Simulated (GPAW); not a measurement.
Planning a run of GPAW 26.7.0 on BN (P6_3mc). The input:

```python
import json
import numpy as np
from gpaw.mpi import world
from gpaw.response.g0w0 import G0W0

gw = G0W0('full.gpw',
    filename='gw',
    kpts=[0, 4, 14],
    bands=(6, 10),
    ecut=160.0,
    integrate_gamma='WS',
    ppa=True,
    ecut_extrapolation=True)
gw.calculate()
res = {mode: {k: v for k, v in r.items() if k != 'sigma_eskwn'}
       for mode, r in gw.all_results.items()}

if world.rank == 0:
    with open('result.json', 'w') as f:
        json.dump(res, f, default=lambda x: x.tolist())
```

The database entry behind the starting cell has ideal inner coordinates that were not refined, so it need not match the best structure at ambient conditions.

```sh
mpirun -n 4 gpaw python run.py
```

The stored states that it reads are on a 6×6×4 mesh. Symmetry: P6_3mc, No. 186, hexagonal system. The conventional cell has a = 2.536 Å, b = 2.536 Å, c = 4.199 Å, α = 90.00°, β = 90.00°, γ = 120.00°. Nearest to B lie 4 N at 1.56 to 1.57 Å. Nearest to N lie 4 B at 1.56 to 1.57 Å. Farther neighbours and most contacts between anions are not listed.

**Question.** Estimate wall time and host memory on 4 MPI ranks of Arm Neoverse V2, shared host.

It took 87 s; on shared hardware allow 43 s to 2.9 min. Peak host memory was 1.1 GiB.

The screening grows as filled bands × empty bands × pairs of k points, times the square of the screening basis for the matrix.

[Paths, hosts, dates, memory and timing lines, banners, echoed tables and standing remarks are left out of the program output.]

[Logs are printed without paths, hosts, clocks, repeated set-up lines and the standing remarks that a program may print on its own settings, such as how far it seeks lower states.]

[Runs of the session that timed out or met a known fault of the program may be left out.]

[Hosts, paths, dates, database ids (printed as entryN), source tags and the programs' standing remarks are cut or masked in the printed files.]
